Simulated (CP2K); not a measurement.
# Near-edge X-ray absorption of nitrogen by TDDFT, part 2 of 3

Aim: the absorption lines of gas-phase nitrogen (N K edge), atom by atom, and how they depend on functional, basis and the core-level correction. Measured (x-ray absorption, literature calibration value, quoted in K-shell x-ray spectroscopy of atomic nitrogen, arxiv:1203.4250, 2012): N 1s → π*, v = 0 at 400.868 eV.

CP2K 2026.2; core excitations of nitrogen by linear-response TDDFT with core-valence separation.

So far. Step 6 (Another functional, N K edge): Against PBEh(45%) in aug-cc-pVTZ, the leading line moves by -6.10 eV, to 389.67 eV; the strength of N1's goes from 0.1293 to 0.1073. The next line of N1 over the strength cut lies 4.64 eV higher, against 6.26.

**7. GW2X on another functional, N K edge**

Level of this step: core excitations by linear-response TDDFT with core-valence separation, all-electron GAPW, PBE0, GW2X correction of the core level (CP2K).

Changed: functional from PBEh(45%) to PBE0 and GW2X switched on. The orbitals of the earlier run with this functional and basis are copied in, so most of the SCF is skipped.

Contents of run.inp:

```
&GLOBAL
  PROJECT mol
  RUN_TYPE ENERGY
  PRINT_LEVEL LOW
  PREFERRED_DIAG_LIBRARY SCALAPACK
&END GLOBAL
&FORCE_EVAL
  &DFT
    BASIS_SET_FILE_NAME EMSL_BASIS_SETS
    POTENTIAL_FILE_NAME POTENTIAL
    AUTO_BASIS RI_XAS MEDIUM
    CHARGE 0
    &MGRID
      CUTOFF 300
      REL_CUTOFF 50
      NGRIDS 5
    &END MGRID
    &QS
      METHOD GAPW
    &END QS
    &POISSON
      PERIODIC NONE
      PSOLVER WAVELET
    &END POISSON
    &SCF
      SCF_GUESS RESTART
      EPS_SCF 1.0E-07
      MAX_SCF 60
    &END SCF
    &XC
      &XC_FUNCTIONAL
        &HYB_GGA_XC_PBEH
        &END HYB_GGA_XC_PBEH
      &END XC_FUNCTIONAL
      &HF
        FRACTION 0.25
        &MEMORY
          MAX_MEMORY 3600
        &END MEMORY
      &END HF
    &END XC
    &XAS_TDP
      &DONOR_STATES
        DEFINE_EXCITED BY_INDEX
        ATOM_LIST 1
        STATE_TYPES 1s
        N_SEARCH 2
        LOCALIZE
      &END DONOR_STATES
      TAMM_DANCOFF T
      N_EXCITED 30
      GRID N 150 200
      &KERNEL
        RI_REGION 3
        &XC_FUNCTIONAL
          &HYB_GGA_XC_PBEH
          &END HYB_GGA_XC_PBEH
        &END XC_FUNCTIONAL
        &EXACT_EXCHANGE
          FRACTION 0.25
        &END EXACT_EXCHANGE
      &END KERNEL
      &GW2X
      &END GW2X
    &END XAS_TDP
    &LOCALIZE
    &END LOCALIZE
  &END DFT
  &SUBSYS
    &CELL
      ABC 10 10 10
      PERIODIC NONE
    &END CELL
    &TOPOLOGY
      &CENTER_COORDINATES
      &END CENTER_COORDINATES
    &END TOPOLOGY
    &COORD
      N     0.552905    0.000000    0.000000
      N    -0.552905   -0.000000   -0.000000
    &END COORD
    &KIND N
      BASIS_SET aug-cc-pVTZ
      POTENTIAL ALL
    &END KIND
  &END SUBSYS
&END FORCE_EVAL
```

On the command line:

```console
> OMP_NUM_THREADS=2 cp2k.psmp -i run.inp -o run.out
```

Numbers of over 12 decimals in the logs are rounded to 6 here.

Output:

```text
 [... SCF ...]
 Total energy:                                              -109.442485
 [...]
  # Start of calculations for donor state of type 1s for atom   1 of kind N
    The following localized MO(s) have been associated with the donor state(s)
    based on the overlap with the components of a minimal STO basis:
                                             Spin   MO index     overlap(sum)
                                                1          2          1.00881
[...]
4                        0.000009
      Final GW2X shift for this donor MO (eV):  13.705940
    Calculations done:
    First singlet XAS excitation energy (eV):                403.373121
    Ionization potentials for XPS (GW2X):                    408.053423
  !===========================================================================!
  !     End of TDDFPT driven X-rays absorption spectroscopy calculations      !
  !===========================================================================!
 ENERGY| Total FORCE_EVAL ( QS ) energy [hartree]           -108.973876
```

Run time: 7 s. Hardware: 2 threads of Arm Neoverse V2, shared host; peak memory 1 GiB; 11 s of CPU time.

The closing ENERGY line (-108.974 Ha) differs from the SCF total energy (-109.442 Ha); it is printed after the GW2X step and isn't used here.

Against PBEh(45%) in aug-cc-pVTZ, the leading line moves by +7.60 eV, to 403.37 eV. The next line of N1 over the strength cut lies 4.65 eV higher, against 6.26.

```
atom  GW2X shift (eV)  core ionisation energy (eV)  leading line (eV)  term value (eV)
  N1            13.71                       408.05             403.37             4.68
```

**8. Another functional, N K edge**

Changed: functional from PBEh(45%) to PBEh(60%).

Contents of run.inp:

```
&GLOBAL
  PROJECT mol
  RUN_TYPE ENERGY
  PRINT_LEVEL LOW
  PREFERRED_DIAG_LIBRARY SCALAPACK
&END GLOBAL
&FORCE_EVAL
  &DFT
    BASIS_SET_FILE_NAME EMSL_BASIS_SETS
    POTENTIAL_FILE_NAME POTENTIAL
    AUTO_BASIS RI_XAS MEDIUM
    CHARGE 0
    &MGRID
      CUTOFF 300
      REL_CUTOFF 50
      NGRIDS 5
    &END MGRID
    &QS
      METHOD GAPW
    &END QS
    &POISSON
      PERIODIC NONE
      PSOLVER WAVELET
    &END POISSON
    &SCF
      SCF_GUESS ATOMIC
      EPS_SCF 1.0E-07
      MAX_SCF 60
    &END SCF
    &XC
      &XC_FUNCTIONAL
        &HYB_GGA_XC_PBEH
          _BETA 0.60
        &END HYB_GGA_XC_PBEH
      &END XC_FUNCTIONAL
      &HF
        FRACTION 0.6
        &MEMORY
          MAX_MEMORY 3600
        &END MEMORY
      &END HF
    &END XC
    &XAS_TDP
      &DONOR_STATES
        DEFINE_EXCITED BY_INDEX
        ATOM_LIST 1
        STATE_TYPES 1s
        N_SEARCH 2
        LOCALIZE
      &END DONOR_STATES
      TAMM_DANCOFF T
      N_EXCITED 30
      GRID N 150 200
      &KERNEL
        RI_REGION 3
        &XC_FUNCTIONAL
          &HYB_GGA_XC_PBEH
            _BETA 0.60
          &END HYB_GGA_XC_PBEH
        &END XC_FUNCTIONAL
        &EXACT_EXCHANGE
          FRACTION 0.6
        &END EXACT_EXCHANGE
      &END KERNEL
    &END XAS_TDP
    &LOCALIZE
    &END LOCALIZE
  &END DFT
  &SUBSYS
    &CELL
      ABC 10 10 10
      PERIODIC NONE
    &END CELL
    &TOPOLOGY
      &CENTER_COORDINATES
      &END CENTER_COORDINATES
    &END TOPOLOGY
    &COORD
      N     0.552905    0.000000    0.000000
      N    -0.552905   -0.000000   -0.000000
    &END COORD
    &KIND N
      BASIS_SET aug-cc-pVTZ
      POTENTIAL ALL
    &END KIND
  &END SUBSYS
&END FORCE_EVAL
```

Output:

```text
 [... SCF ...]
 Total energy:                                              -109.437291
 [...]
  # Start of calculations for donor state of type 1s for atom   1 of kind N
    The following localized MO(s) have been associated with the donor state(s)
    based on the overlap with the components of a minimal STO basis:
                                             Spin   MO index     overlap(sum)
                                                1          2          1.00518
    The next best overlap for spin 1 is 0.00000 for MO with index    1
    Mulliken population analysis retricted to the associated MO(s) yields:
                                                  Spin  MO index     charge
                                                     1         2      1.006
    Calculations done:
    First singlet XAS excitation energy (eV):                400.243522
  !===========================================================================!
  !     End of TDDFPT driven X-rays absorption spectroscopy calculations      !
  !===========================================================================!
 ENERGY| Total FORCE_EVAL ( QS ) energy [hartree]           -109.437291
```

Wall time 14 s (2 threads); peak memory 1.1 GiB.

Against PBEh(45%) in aug-cc-pVTZ, the leading line moves by +4.47 eV, to 400.24 eV; the strength of N1's goes from 0.1293 to 0.1457. The next line of N1 over the strength cut lies 7.55 eV higher, against 6.26.

**9. GW2X on another functional, N K edge**

Changed: functional from PBEh(45%) to PBEh(60%) and GW2X switched on. The orbitals of the earlier run with this functional and basis are copied in, so most of the SCF is skipped.

Contents of run.inp:

```
&GLOBAL
  PROJECT mol
  RUN_TYPE ENERGY
  PRINT_LEVEL LOW
  PREFERRED_DIAG_LIBRARY SCALAPACK
&END GLOBAL
&FORCE_EVAL
  &DFT
    BASIS_SET_FILE_NAME EMSL_BASIS_SETS
    POTENTIAL_FILE_NAME POTENTIAL
    AUTO_BASIS RI_XAS MEDIUM
    CHARGE 0
    &MGRID
      CUTOFF 300
      REL_CUTOFF 50
      NGRIDS 5
    &END MGRID
    &QS
      METHOD GAPW
    &END QS
    &POISSON
      PERIODIC NONE
      PSOLVER WAVELET
    &END POISSON
    &SCF
      SCF_GUESS RESTART
      EPS_SCF 1.0E-07
      MAX_SCF 60
    &END SCF
    &XC
      &XC_FUNCTIONAL
        &HYB_GGA_XC_PBEH
          _BETA 0.60
        &END HYB_GGA_XC_PBEH
      &END XC_FUNCTIONAL
      &HF
        FRACTION 0.6
        &MEMORY
          MAX_MEMORY 3600
        &END MEMORY
      &END HF
    &END XC
    &XAS_TDP
      &DONOR_STATES
        DEFINE_EXCITED BY_INDEX
        ATOM_LIST 1
        STATE_TYPES 1s
        N_SEARCH 2
        LOCALIZE
      &END DONOR_STATES
      TAMM_DANCOFF T
      N_EXCITED 30
      GRID N 150 200
      &KERNEL
        RI_REGION 3
        &XC_FUNCTIONAL
          &HYB_GGA_XC_PBEH
            _BETA 0.60
          &END HYB_GGA_XC_PBEH
        &END XC_FUNCTIONAL
        &EXACT_EXCHANGE
          FRACTION 0.6
        &END EXACT_EXCHANGE
      &END KERNEL
      &GW2X
      &END GW2X
    &END XAS_TDP
    &LOCALIZE
    &END LOCALIZE
  &END DFT
  &SUBSYS
    &CELL
      ABC 10 10 10
      PERIODIC NONE
    &END CELL
    &TOPOLOGY
      &CENTER_COORDINATES
      &END CENTER_COORDINATES
    &END TOPOLOGY
    &COORD
      N     0.552905    0.000000    0.000000
      N    -0.552905   -0.000000   -0.000000
    &END COORD
    &KIND N
      BASIS_SET aug-cc-pVTZ
      POTENTIAL ALL
    &END KIND
  &END SUBSYS
&END FORCE_EVAL
```

Output:

```text
 [... SCF ...]
 Total energy:                                              -109.437291
 [...]
  # Start of calculations for donor state of type 1s for atom   1 of kind N
    The following localized MO(s) have been associated with the donor state(s)
    based on the overlap with the components of a minimal STO basis:
                                             Spin   MO index     overlap(sum)
                                                1          1          1.00518
[...]
4                        0.000007
      Final GW2X shift for this donor MO (eV):  -1.025190
    Calculations done:
    First singlet XAS excitation energy (eV):                399.218336
    Ionization potentials for XPS (GW2X):                    408.754098
  !===========================================================================!
  !     End of TDDFPT driven X-rays absorption spectroscopy calculations      !
  !===========================================================================!
 ENERGY| Total FORCE_EVAL ( QS ) energy [hartree]           -108.980450
```

It took 6.8 s on 2 threads; peak memory 1 GiB.

The closing ENERGY line (-108.980 Ha) differs from the SCF total energy (-109.437 Ha); it is printed after the GW2X step and isn't used here.

Against PBEh(45%) in aug-cc-pVTZ, the leading line moves by +3.45 eV, to 399.22 eV. The next line of N1 over the strength cut lies 7.54 eV higher, against 6.26.

```
atom  GW2X shift (eV)  core ionisation energy (eV)  leading line (eV)  term value (eV)
  N1            -1.03                       408.75             399.22             9.53
```

**10. Another basis, N K edge**

Changed: basis from aug-cc-pVTZ to pc-1.

Contents of run.inp:

```
&GLOBAL
  PROJECT mol
  RUN_TYPE ENERGY
  PRINT_LEVEL LOW
  PREFERRED_DIAG_LIBRARY SCALAPACK
&END GLOBAL
&FORCE_EVAL
  &DFT
    BASIS_SET_FILE_NAME EMSL_BASIS_SETS
    POTENTIAL_FILE_NAME POTENTIAL
    AUTO_BASIS RI_XAS MEDIUM
    CHARGE 0
    &MGRID
      CUTOFF 300
      REL_CUTOFF 50
      NGRIDS 5
    &END MGRID
    &QS
      METHOD GAPW
    &END QS
    &POISSON
      PERIODIC NONE
      PSOLVER WAVELET
    &END POISSON
    &SCF
      SCF_GUESS ATOMIC
      EPS_SCF 1.0E-07
      MAX_SCF 60
    &END SCF
    &XC
      &XC_FUNCTIONAL
        &HYB_GGA_XC_PBEH
          _BETA 0.45
        &END HYB_GGA_XC_PBEH
      &END XC_FUNCTIONAL
      &HF
        FRACTION 0.45
        &MEMORY
          MAX_MEMORY 3600
        &END MEMORY
      &END HF
    &END XC
    &XAS_TDP
      &DONOR_STATES
        DEFINE_EXCITED BY_INDEX
        ATOM_LIST 1
        STATE_TYPES 1s
        N_SEARCH 2
        LOCALIZE
      &END DONOR_STATES
      TAMM_DANCOFF T
      N_EXCITED 30
      GRID N 150 200
      &KERNEL
        RI_REGION 3
        &XC_FUNCTIONAL
          &HYB_GGA_XC_PBEH
            _BETA 0.45
          &END HYB_GGA_XC_PBEH
        &END XC_FUNCTIONAL
        &EXACT_EXCHANGE
          FRACTION 0.45
        &END EXACT_EXCHANGE
      &END KERNEL
    &END XAS_TDP
    &LOCALIZE
    &END LOCALIZE
  &END DFT
  &SUBSYS
    &CELL
      ABC 10 10 10
      PERIODIC NONE
    &END CELL
    &TOPOLOGY
      &CENTER_COORDINATES
      &END CENTER_COORDINATES
    &END TOPOLOGY
    &COORD
      N     0.552905    0.000000    0.000000
      N    -0.552905   -0.000000   -0.000000
    &END COORD
    &KIND N
      BASIS_SET pc-1
      POTENTIAL ALL
    &END KIND
  &END SUBSYS
&END FORCE_EVAL
```

Output:

```text
 [... SCF ...]
 Total energy:                                              -109.373898
 [...]
  # Start of calculations for donor state of type 1s for atom   1 of kind N
    The following localized MO(s) have been associated with the donor state(s)
    based on the overlap with the components of a minimal STO basis:
                                             Spin   MO index     overlap(sum)
                                                1          2          0.99870
    The next best overlap for spin 1 is 0.00000 for MO with index    1
    Mulliken population analysis retricted to the associated MO(s) yields:
                                                  Spin  MO index     charge
                                                     1         2      0.999
    Calculations done:
    First singlet XAS excitation energy (eV):                395.597854
  !===========================================================================!
  !     End of TDDFPT driven X-rays absorption spectroscopy calculations      !
  !===========================================================================!
 ENERGY| Total FORCE_EVAL ( QS ) energy [hartree]           -109.373898
```

The job ended after 8 s (2 threads; peak memory 0.84 GiB; 12 s of CPU time).

Against PBEh(45%) in aug-cc-pVTZ, the leading line moves by -0.17 eV, to 395.60 eV. The next line of N1 over the strength cut lies 17.51 eV higher, against 6.26.

```
                     atom  energy (eV)  states  strength, one atom
N1 (bonded to N), 2 alike       395.60       2              0.1300
                                413.11       2              0.1270
                                413.55       1              0.0465
                                418.01       1              0.0648
```

[end of part 2 of 3]

[Banner, clock and machine lines of the logs are left out without a mark of their own.]

[Logs are printed without paths, hosts, clocks, repeated set-up lines and the standing remarks that a program may print on its own settings, such as how far it seeks lower states.]

[Hosts, paths, dates, database ids (printed as entryN), source tags and the programs' standing remarks are cut or masked in the printed files.]
